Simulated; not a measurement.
# hypothetical GdOsN2: parallel and opposed starts

A self-consistent run ends on one state, which hangs on the start. Several orders of hypothetical GdOsN2 are therefore started and their energies compared.

Program: an electronic-structure code. Level of theory: PBE with U = 6 eV on Gd f and U = 1.5 eV on Os d; plane-wave spin-polarised DFT, collinear, default PAW files, relaxation of atoms and cell. Results are calculated unless marked as measured.

## 1. The starting structure

It takes space group Amm2 (No. 38, orthorhombic). The conventional cell has a = 3.737 Å, b = 4.603 Å, c = 6.052 Å, α = 90.00°, β = 90.00°, γ = 90.00°. Gd has 8 N at 2.67 to 2.76 Å nearest. Nearest to Os lie 4 N at 1.97 to 2.00 Å. Nearest to N lie 1 N at 1.42 Å and 2 Os at 1.97 to 2.00 Å and 4 Gd at 2.67 to 2.76 Å. invented: GdFeC2 (Amm2) with Os for Fe, N for C. Farther neighbours and most contacts between anions are not listed.

Structure file:

```
Gd Os N
1.0
     3.73712    0.00000    0.00000
     0.00000    2.30173    3.02621
     0.00000   -2.30173    3.02621
Gd Os N
1 1 2
Direct
  0.00000 0.99370 0.99370
  0.50000 0.39068 0.39068
  0.50000 0.54620 0.85441
  0.50000 0.85441 0.54620
```

## 2. A first, coarse relaxation

Lattice and positions are set free, within the symmetry that the program keeps.

The input, input.yaml:

```yaml
crystal:
  lattice:
    - [3.737115, 0.0, 0.0]
    - [0.0, 2.301735, 3.026214]
    - [0.0, -2.301735, 3.026214]
  atoms:
    - { symbol: Gd, position: [0.0, 0.9937042, 0.9937042], spin: 7.0 }
    - { symbol: Os, position: [0.5, 0.39068256, 0.39068256], spin: 2.0 }
    - { symbol: "N", position: [0.5, 0.546202, 0.85440875] }
    - { symbol: "N", position: [0.5, 0.85440875, 0.546202] }
magnetization:
  spin_polarized: true
kpoints:
  mp_grid: { grid: [6, 6, 6] }
hamiltonian:
  xc: pbe
  hubbard:
    sites:
      - { species: Gd, l: f, u_eff: 6.0 }
      - { species: Os, l: d, u_eff: 1.5 }
scf:
  occupations: { method: fermi_dirac, width: 0.1 }
  lower_state_search: "off"
relax:
  adjacent_minimum: "off"
  f_tol: 0.05
  max_steps: 40
  cell: { stress_tol: 0.5 }
```

On the command line:

```bash
dft run input.yaml --threads 2 --pin off --max-ram 5120MiB --backend cpu --events-out ev --progress --plain --runs-dir out
```

Numbers of over 12 decimals in the logs are rounded to 6 here.

What it wrote:

```text
Gd: projections on atomic orbitals take those of the free atom [Kr 4d10] 4f7 5s2 5p6 5d1 6s2, of charge +0.00 (hamiltonian.pseudopotentials.projection_atoms); the dataset's partial waves leave at most 2.5e-4 of an orbital's norm unspanned inside its sphere
Os: projections on atomic orbitals take those of the free atom [Kr 4d10 4f14] 5s2 5p6 5d6 6s2, of charge +0.00 (hamiltonian.pseudopotentials.projection_atoms); the dataset's partial waves leave at most 7.8e-5 of an orbital's norm unspanned inside its sphere
N: projections on atomic orbitals take those of the free atom [He] 2s2 2p3, of charge +0.00 (hamiltonian.pseudopotentials.projection_atoms); the dataset's partial waves leave at most 9.3e-9 of an orbital's norm unspanned inside its sphere
Engine: dft, aarch64-unknown-linux-gnu
Pseudopotentials: kind: paw
Pseudopotential: Gd, paw, valence charge 18, recommended cutoff 420 eV (normal), Gd.paw
Pseudopotential: Os, paw, valence charge 16, recommended cutoff 420 eV (normal), Os.paw
Pseudopotential: N, paw, valence charge 5, recommended cutoff 420 eV (normal), N.paw
Functional definition: PBE
  parameter kappa = 0.804
  parameter beta = 0.066725
  exchange = pbe_x(kappa = kappa, mu = beta*pi^2/3)
  correlation = pbe_c(beta = beta)
Crystal: 4 atoms, lattice volume = 52.062 Å³
Basis set: ecut = 420 eV, 1013 PW (Γ), exchange–correlation on 50×54×54 points (8 copies of the dense FFT grid, shifted against one another)
Bands: 32, of which v1, the nominal top of the filled ones, is band 22 counted from 1 (21 counted from 0)
Symmetry: 4 space group operations
Space group: Amm2 (ITA 38), of the structure as read, at distance tolerance 3.7e-5 Å
Magnetic group: BNS 38.187 (UNI 285), of the structure as read, at distance tolerance 3.7e-5 Å
k-points: 52 of 216 (time reversal used)
Non-local potential: Gd, projectors of the file, l = 0: 3, l = 1: 2, l = 2: 2, l = 3: 3
Non-local potential: Os, projectors of the file, l = 0: 3, l = 1: 2, l = 2: 2, l = 3: 1
Non-local potential: N, projectors of the file, l = 0: 2, l = 1: 2, l = 2: 1
PAW form: soft (Blöchl's): semilocal exchange-correlation on the pseudo side does not see the compensation charge
PAW one-centre angular grid: Gd, 590 points (default); XC on 64 Gauss nodes
PAW one-centre angular grid: Os, 590 points (default); XC on 64 Gauss nodes
PAW one-centre angular grid: N, 110 points (default); XC on 64 Gauss nodes
Initial density: superposition of atomic densities (chi_scale 0.1, normalization cell, long waves kept (reshape's long-wave potential 0.00 eV rms))
Starting moments: Σ|m| = 9 μB on 2 of 4 sites
Initial wavefunctions: pseudopotential atomic-orbital guess
Functional: x = pbe(κ = 0.804, μ = 0.219515), c = pbe(β = 0.066725)
SCF iter   1: F=—  HF=-21482.001037 eV  |F-HF|=—  |Δ(HF+E_count)|=         —  Δρ=2.33e-1 (↑2.33e-1 ↓1.53e-1)  dr2=9.15e1  dr2_m=4.40e0  M=5.905 μB ∫|m|=6.146 μB  β_m=0.30  ethr=3.10e-3  ⟨swp⟩=5.7  Hψ=12028  notcnv=0
preconditioner: auto → Kerker (q_TF=auto, 2.653 Å⁻¹)  [metal: Δε(μ)=0.002 eV  Ē_g=12.410 eV  σ=0.100 eV  W_gap=0.00  n_scr=16 (ndim 8)  ℏωp=30.0 eV  f_vac=0.000  D(μ)=14.37/eV (n_scr^D=310)]
spin=Collinear: Kerker preconditioning applied to the charge; magnetization (m = ρ↑ − ρ↓) channel mixes plain (no charge-response kernel on spin).
SCF iter   2: F=—  HF=-21484.759689 eV  |F-HF|=—  |Δ(HF+E_count)|=    2.76e0  Δρ=2.54e-1 (↑1.09e-1 ↓2.54e-1)  dr2=9.67e0  dr2_m=1.53e1  M=7.561 μB ∫|m|=7.729 μB  β_m=0.30  ethr=3.10e-3  ⟨swp⟩=6.2  Hψ=9864  notcnv=0  defer=82
SCF iter   3: F=—  HF=-21481.145229 eV  |F-HF|=—  |Δ(HF+E_count)|=    3.61e0  Δρ=1.83e-1 (↑1.11e-1 ↓1.83e-1)  dr2=2.53e0  dr2_m=1.01e1  M=7.561 μB ∫|m|=7.711 μB  β_m=0.30  ethr=3.10e-3  ⟨swp⟩=4.0  Hψ=9283  notcnv=0  defer=101
[...]
relax step   6: F+E_penalty+E_count = -21483.26391441 eV  Δ(F+E_penalty+E_count) = -1.685e-2 eV  max|allowed force component| = 2.682e-1 eV/Å  Δτ_max = 0.0205 Å  P = +0.670 GPa  Ω = 56.780 Å³  energy of the carried Pulay correction = -1.086e-2 eV  (8 SCF iters, dr2 threshold 4.00e-7 eV, accepted)
relax step   8: F+E_penalty+E_count = -21483.34436258 eV  Δ(F+E_penalty+E_count) = -7.819e-2 eV  max|allowed force component| = 6.684e-3 eV/Å  Δτ_max = 0.0000 Å  P = +1.634 GPa  Ω = 56.996 Å³  stress off target by 3.36e0 GPa  SCF on the basis re-selected at this cell (its energy is not comparable with the rows above)  (8 SCF iters)
relax step  10: F+E_penalty+E_count = -21483.35203744 eV  Δ(F+E_penalty+E_count) = +5.476e-5 eV  max|allowed force component| = 1.021e-2 eV/Å  Δτ_max = 0.0038 Å  P = -0.028 GPa  Ω = 57.699 Å³  energy of the carried Pulay correction = -2.082e-3 eV  (6 SCF iters, dr2 threshold 4.00e-7 eV, accepted)
relax step  11: F+E_penalty+E_count = -21483.35450493 eV  Δ(F+E_penalty+E_count) = -2.467e-3 eV  max|allowed force component| = 1.059e-2 eV/Å  Δτ_max = 0.0000 Å  P = -0.010 GPa  Ω = 57.699 Å³  stress off target by 6.69e-2 GPa  SCF on the basis re-selected at this cell (its energy is not comparable with the rows above)  (6 SCF iters)
basis re-selected at this cell: Δ(F+E_penalty+E_count) = -2.467e-3 eV, ΔP = +0.019 GPa vs the last step (what re-selecting the basis moved, of the pressure what is left beyond the Pulay correction that the steps carried, after the strain that the cell walked since its last selection, with what the two solves' SCF thresholds leave and, on support functions, any second-order correction that the steps lacked; it is no measure of the basis error at this ecutwfc). The dense FFT grid was sized anew with the basis: this SCF ran on 30×30×30 points, the steps before it on 27×27×27, so part of this shift can come from that change (see relax.cell in the input reference). [rest of the remark cut]
SCF converged after 6 iterations
Magnetization: 7.0554 μB (25.5277 up, 18.4723 down)
Absolute magnetization: 7.3397 μB (∫|ρ↑−ρ↓|, with the PAW one-centre terms)
Spin contamination: 0.0875 ħ² per cell (⟨S²⟩ above its minimum at these occupations)
Per-site moments (μB) at R_I (Å): [(6.970575, 1.052361), (-0.075287, 0.847843), (-0.011329, 0.573989), (-0.011329, 0.573989)]
Free energy (F): -21483.354505 eV
Harris-Foulkes:  -21483.354505 eV  (|F-HF|=1.02e-10)
Internal energy: -21483.303737 eV  (E = F + TS)
E sigma→0 (E₀):  -21483.329121 eV
Entropy (-TS):   -0.050767 eV (-12.692 meV/atom)
Fermi energy:    16.101143 eV
--- Per-component energies (eV) ---
  E_band       = -154.455954
  E_kinetic    = 1232.020157
  E_local      = -3508.922533  (includes V_loc(G=0)·N_el)
  E_nonlocal   = 374.784967
  E_hartree    = 1405.344731
  E_xc         = -621.032969
  E_vxc        = -690.860529  (∫ρ·V_xc dr)
  E_hubbard    = 1.583476  (on-site DFT+U / exact-exchange correction)
  E_vhub       = -23.116496  (the Hubbard potential's part of the band-sum identity)
  E_paw        = -15713.787494  (= ΣΔE_a)
  E_vpaw       = -349.051235  (= ΣTr[D̂ρ^β])
  E_aug_tail   = 0.000116  (compensation charges beyond the density's cutoff)
  E_ewald      = -4653.294189
  E_smearing   = -0.050767  (= −TS)
  E_closure    = 0.000000  (closes the sum)
  Σ components = -21483.354505   (vs F -21483.354505, Δ=0.00e0)
--- Forces (eV/Å), atoms counted from 1 ---
  atom   1  Gd     0.00000000     0.00000000     0.00269350
  atom   2  Os     0.00000000     0.00000000    -0.01058915
  atom   3  N      0.00000000    -0.00666406     0.00394792
  atom   4  N      0.00000000     0.00666406     0.00394792
  max |Σ_I F_I| component: 1.84e-7 eV/Å
--- Stress (GPa, compression-positive) ---
        0.051556       0.000000       0.000000
        0.000000      -0.066928       0.000000
        0.000000       0.000000      -0.013697
  P = ⅓ Tr σ = -0.0097 GPa (-0.097 kbar)
Occupation matrices written to <dir>
--- Relaxed structure (9 steps of the walk, 9 accepted, 2 SCFs on fresh bases) ---
  F+E_penalty+E_count = -21483.35450493 eV   max|allowed force component| = 1.059e-2 eV/Å   (the final SCF, on the basis selected at the relaxed cell)
  cell:  # Å, volume = 57.6989 Å³
    - [4.045042, 0.0, 0.0]
    - [0.0, 2.043428, 3.490236]
    - [0.0, -2.043428, 3.490236]
  atoms:
    - { symbol: Gd, position: [0, 1.057175, 1.057175] }
    - { symbol: Os, position: [0.5, 0.391231, 0.391231] }
    - { symbol: N, position: [0.5, 0.498056, 0.838535] }
    - { symbol: N, position: [0.5, 0.838535, 0.498056] }
```

Run time: 2.4 min. Hardware: 2 threads of Arm Neoverse V1, shared host; peak memory 0.58 GiB; 4.6 min of CPU time.

Relaxation path:

```csv
step,energy less that of the first step (eV),largest force component (eV/Å),pressure (GPa),volume (Å³)
1,0.0000,2.0065,15.66,52.06
2,-0.4294,0.9509,0.73,55.38
3,-0.7191,0.5763,-1.02,55.62
4,-0.9320,1.1142,0.31,56.41
5,-0.9825,0.8572,-2.02,57.61
6,-0.9993,0.2682,0.67,56.78
7,-1.0016,0.0135,-0.09,57.00
8*,-1.0798,0.0067,1.63,57.00
9,-1.0875,0.0250,0.30,57.51
10,-1.0874,0.0102,-0.03,57.70
11*,-1.0899,0.0106,-0.01,57.70
```

Relaxation steps marked * repeat the geometry before them on a plane-wave basis chosen anew for their cell, so energy and pressure can jump there.

The run keeps the 4 symmetry operations that it works with, so distortions that break them were not tested.

```csv
cell as run,before,after,change
a (Å),3.737,4.045,+8.2 %
b (Å),3.802,4.044,+6.4 %
c (Å),3.802,4.044,+6.4 %
α (°),74.51,60.70,-18.5 %
volume (Å³/atom),13.02,14.42,+10.8 %
```

The atoms that moved most (Å, as changes of fractional coordinates times the final cell):

```csv
atom,dx,dy,dz,length
Gd1,0.000,0.000,0.443,0.443
N4,0.000,0.066,-0.223,0.233
N3,0.000,-0.066,-0.223,0.233
```

Final coordinates:

```
Gd Os N
1.0
     4.04504    0.00000    0.00000
     0.00000    2.04343    3.49024
     0.00000   -2.04343    3.49024
Gd Os N
1 1 2
Direct
  0.00000 0.05718 0.05718
  0.50000 0.39123 0.39123
  0.50000 0.49806 0.83854
  0.50000 0.83854 0.49806
```

The relaxation ends with a largest force component of 0.011 eV/Å and a pressure of -0.01 GPa.

## 3. Relaxing the structure

This relaxation starts from the cell in which the run before ended, with a plane-wave basis chosen for that cell.

input.yaml, the sections that differ from step 2:

```yaml
crystal:
  lattice:
    - [4.04504209, 0.0, 0.0]
    - [0.0, 2.04342821, 3.49023554]
    - [0.0, -2.04342821, 3.49023554]
  atoms:
    - { symbol: Gd, position: [0.0, 0.05717536, 0.05717536], spin: 7.0 }
    - { symbol: Os, position: [0.5, 0.39123099, 0.39123099], spin: 2.0 }
    - { symbol: "N", position: [0.5, 0.49805598, 0.83853518] }
    - { symbol: "N", position: [0.5, 0.83853518, 0.49805598] }
kpoints:
  mp_grid: { grid: [8, 8, 8] }
relax:
  adjacent_minimum: "off"
  f_tol: 0.01
  max_steps: 60
  cell: {}
# magnetization, hamiltonian, scf: as in step 2
```

What it wrote:

```text
[...]
Crystal: 4 atoms, lattice volume = 57.699 Å³
Basis set: ecut = 420 eV, 1149 PW (Γ), exchange–correlation on 60×60×60 points (8 copies of the dense FFT grid, shifted against one another)
Bands: 32, of which v1, the nominal top of the filled ones, is band 22 counted from 1 (21 counted from 0)
Symmetry: 4 space group operations
[...]
k-points: 105 of 512 (time reversal used)
[...]
Starting moments: Σ|m| = 9 μB on 2 of 4 sites
[...]
SCF iter   1: F=—  HF=-21483.165611 eV  |F-HF|=—  |Δ(HF+E_count)|=         —  Δρ=2.22e-1 (↑2.22e-1 ↓1.51e-1)  dr2=9.91e1  dr2_m=4.21e0  M=6.154 μB ∫|m|=6.418 μB  β_m=0.30  ethr=3.10e-3  ⟨swp⟩=5.8  Hψ=24164  notcnv=0
[...]
SCF iter  16: F=-21483.350050 eV  HF=-21483.350050 eV  |F-HF|=1.47e-9  |Δ(HF+E_count)|=   2.70e-8  Δρ=3.11e-6 (↑2.47e-6 ↓3.11e-6)  dr2=2.55e-8  dr2_m=7.11e-10  M=7.068 μB ∫|m|=7.341 μB  ethr=2.27e-10  ⟨swp⟩=4.0  Hψ=20495  notcnv=0
SCF 1 converged in 16 iterations: F = -21483.350050 eV  dr2 = 2.55e-8
[...]
relax step   1: F+E_penalty+E_count = -21483.35004990 eV  Δ(F+E_penalty+E_count) = +0.000e0 eV  max|allowed force component| = 4.396e-2 eV/Å  Δτ_max = 0.0000 Å  P = +0.010 GPa  Ω = 57.699 Å³  (16 SCF iters, dr2 threshold 1.00e-7 eV, accepted)
[...]
relax step   2: F+E_penalty+E_count = -21483.35052757 eV  Δ(F+E_penalty+E_count) = -4.777e-4 eV  max|allowed force component| = 2.941e-2 eV/Å  Δτ_max = 0.0019 Å  P = +0.295 GPa  Ω = 57.541 Å³  energy of the carried Pulay correction = +3.386e-4 eV  (6 SCF iters, dr2 threshold 2.52e-7 eV, accepted)
[...]
relax step   4: F+E_penalty+E_count = -21483.35042912 eV  Δ(F+E_penalty+E_count) = -1.167e-4 eV  max|allowed force component| = 1.262e-2 eV/Å  Δτ_max = 0.0008 Å  P = -0.005 GPa  Ω = 57.638 Å³  energy of the carried Pulay correction = +1.292e-4 eV  (4 SCF iters, dr2 threshold 1.67e-7 eV, accepted)
[...]
relax step   6: F+E_penalty+E_count = -21483.35026977 eV  Δ(F+E_penalty+E_count) = +1.722e-4 eV  max|allowed force component| = 2.664e-3 eV/Å  Δτ_max = 0.0000 Å  P = -0.009 GPa  Ω = 57.635 Å³  stress off target by 5.95e-2 GPa  SCF on the basis re-selected at this cell (its energy is not comparable with the rows above)  (6 SCF iters)
[...]
relax step   8: F+E_penalty+E_count = -21483.35027907 eV  Δ(F+E_penalty+E_count) = -2.436e-5 eV  max|allowed force component| = 4.973e-3 eV/Å  Δτ_max = 0.0000 Å  P = +0.008 GPa  Ω = 57.637 Å³  stress off target by 1.57e-2 GPa  SCF on the basis re-selected at this cell (its energy is not comparable with the rows above)  (6 SCF iters)
[...]
SCF converged after 6 iterations
Magnetization: 7.0638 μB (25.5319 up, 18.4681 down)
Absolute magnetization: 7.3388 μB (∫|ρ↑−ρ↓|, with the PAW one-centre terms)
[...]
Per-site moments (μB) at R_I (Å): [(6.970335, 1.051187), (-0.070564, 0.847778), (-0.012361, 0.575058), (-0.012361, 0.575058)]
Free energy (F): -21483.350279 eV
[...]
Internal energy: -21483.301990 eV  (E = F + TS)
E sigma→0 (E₀):  -21483.326135 eV
Entropy (-TS):   -0.048289 eV (-12.072 meV/atom)
Fermi energy:    16.108107 eV
[...]
--- Forces (eV/Å), atoms counted from 1 ---
  atom   1  Gd     0.00000000     0.00000000    -0.00057900
  atom   2  Os    -0.00000000     0.00000000    -0.00497348
  atom   3  N     -0.00000000     0.00099002     0.00277444
  atom   4  N      0.00000000    -0.00099002     0.00277444
  max |Σ_I F_I| component: 3.60e-6 eV/Å
--- Stress (GPa, compression-positive) ---
        0.012466      -0.000000       0.000000
       -0.000000       0.015665       0.000000
        0.000000       0.000000      -0.003521
  P = ⅓ Tr σ = 0.0082 GPa (0.082 kbar)
Occupation matrices written to <dir>
--- Relaxed structure (6 steps of the walk, 6 accepted, 2 SCFs on fresh bases) ---
[...]
cell:  # Å, volume = 57.6366 Å³
    - [4.035001, 2.839147908733826e-19, 0]
    - [1.434248346490839e-19, 2.045917, 3.490893]
    - [-1.4342483464912636e-19, -2.045917, 3.490893]
  atoms:
    - { symbol: Gd, position: [0, 0.056979, 0.056979] }
    - { symbol: Os, position: [0.500000, 0.391392, 0.391392] }
    - { symbol: N, position: [0.500000, 0.497964, 0.838663] }
    - { symbol: N, position: [0.500000, 0.838663, 0.497964] }
```

Elapsed: 2.9 min, on 2 threads; peak memory 0.78 GiB; 5.6 min of CPU time.

Relaxation path:

```csv
step,energy less that of the first step (eV),largest force component (eV/Å),pressure (GPa),volume (Å³)
1,0.0000,0.0440,0.01,57.70
2,-0.0005,0.0294,0.30,57.54
3,-0.0003,0.0149,-0.14,57.68
4,-0.0004,0.0126,-0.01,57.64
5,-0.0004,0.0027,0.00,57.64
6*,-0.0002,0.0027,-0.01,57.64
7,-0.0002,0.0049,0.01,57.64
8*,-0.0002,0.0050,0.01,57.64
```

Relaxation steps marked * repeat the geometry before them on a plane-wave basis chosen anew for their cell, so energy and pressure can jump there.

Forces are held to the 4 operations that the run works with; a distortion that breaks them can't arise in this run.

```csv
"conventional cell, symmetrised",before,after,change
a (Å),4.045,4.035,-0.2 %
b (Å),4.087,4.092,+0.1 %
c (Å),6.980,6.982,+0.0 %
volume (Å³/atom),14.42,14.41,-0.1 %
```

Final coordinates:

```cif
data_structure
_symmetry_space_group_name_H-M 'P 1'
_symmetry_Int_Tables_number 1
_cell_length_a 4.0350
_cell_length_b 4.0462
_cell_length_c 4.0462
_cell_angle_alpha 60.747
_cell_angle_beta 90.000
_cell_angle_gamma 90.000
_cell_volume 57.64
loop_
_atom_site_label
_atom_site_type_symbol
_atom_site_fract_x
_atom_site_fract_y
_atom_site_fract_z
_atom_site_occupancy
Gd1 Gd 0.00000 0.05698 0.05698 1
Os2 Os 0.50000 0.39139 0.39139 1
N3 N 0.50000 0.49796 0.83866 1
N4 N 0.50000 0.83866 0.49796 1
```

## 4. Start 1: ferro ++

The density is converged from the given moments; the state reached depends on that start.

All moments start parallel, the simplest order.

input.yaml, the sections that differ from step 3:

```yaml
crystal:
  lattice:
    - [4.03500148, 0.0, 0.0]
    - [0.0, 2.0459167, 3.49089303]
    - [0.0, -2.0459167, 3.49089303]
  atoms:
    - { symbol: Gd, position: [0.0, 0.05697884, 0.05697884], spin: 7.0 }
    - { symbol: Os, position: [0.5, 0.39139182, 0.39139182], spin: 2.0 }
    - { symbol: "N", position: [0.5, 0.49796421, 0.83866264] }
    - { symbol: "N", position: [0.5, 0.83866264, 0.49796421] }
scf:
  occupations: { method: fermi_dirac, width: 0.1 }
checkpoint:
  write: ground.run
  compress: false
  write_wavefunctions: false
  write_every: 100000
# magnetization, kpoints, hamiltonian: as in step 3
# relax: removed
```

What it wrote:

```text
[...]
Crystal: 4 atoms, lattice volume = 57.637 Å³
Basis set: ecut = 420 eV, 1149 PW (Γ)
Bands: 32, of which v1, the nominal top of the filled ones, is band 22 counted from 1 (21 counted from 0)
Symmetry: 4 space group operations
[...]
k-points: 105 of 512 (time reversal used)
[...]
Starting moments: Σ|m| = 9 μB on 2 of 4 sites
[...]
SCF iter   1: F=—  HF=-21484.761194 eV  |F-HF|=—  |Δ(HF+E_count)|=         —  Δρ=7.98e-2 (↑7.98e-2 ↓4.18e-2)  dr2=1.49e1  dr2_m=4.90e-1  M=7.726 μB ∫|m|=7.945 μB  β_m=0.30  ethr=3.10e-3  ⟨swp⟩=5.7  Hψ=23842  notcnv=0
[...]
SCF iter  12: F=-21483.350264 eV  HF=-21483.350264 eV  |F-HF|=1.55e-8  |Δ(HF+E_count)|=   6.26e-8  Δρ=3.38e-6 (↑3.38e-6 ↓3.15e-6)  dr2=2.72e-8  dr2_m=2.80e-9  M=7.064 μB ∫|m|=7.339 μB  ethr=2.27e-10  ⟨swp⟩=1.4  Hψ=18519  notcnv=0
SCF 1 converged in 12 iterations: F = -21483.350264 eV  dr2 = 2.72e-8
[...]
SCF converged after 12 iterations
Magnetization: 7.0638 μB (25.5319 up, 18.4681 down)
Absolute magnetization: 7.3389 μB (∫|ρ↑−ρ↓|, with the PAW one-centre terms)
[...]
Per-site moments (μB) at R_I (Å): [(6.970334, 1.051187), (-0.070602, 0.847778), (-0.012372, 0.575059), (-0.012372, 0.575059)]
Free energy (F): -21483.350264 eV
[...]
Internal energy: -21483.301974 eV  (E = F + TS)
E sigma→0 (E₀):  -21483.326119 eV
Entropy (-TS):   -0.048289 eV (-12.072 meV/atom)
Fermi energy:    16.108103 eV
[...]
Occupation matrices written to <dir>
```

It took 32 s on 2 threads; peak memory 0.73 GiB; 63 s of CPU time.

Reading the cycles: dr2 is the Hartree energy of the density residual (eV), the measure of convergence; HF is the Harris–Foulkes estimate of the energy, which meets the free energy F at convergence.

Site moment by atom:

```csv
atom,site moment (μB)
Gd1,6.97
Os2,-0.07
N3,-0.01
N4,-0.01
```

The run ends ferromagnetic, with moments up to 6.97 μB; some typed moments fell under 0.15 μB.

(Part 1 of 2 ends here.)

[Logs and program files are shortened in this print: banners, set-up blocks, solver, clock and traceback lines can be left out without a mark of their own.]

[Logs are printed without paths, hosts, clocks, repeated set-up lines and the standing remarks that a program may print on its own settings, such as how far it seeks lower states.]

[Hosts, paths, dates, database ids (printed as entryN), source tags and the programs' standing remarks are cut or masked in the printed files.]

[Where a cell is said to come from a database of computed structures, the database is the Materials Project.]
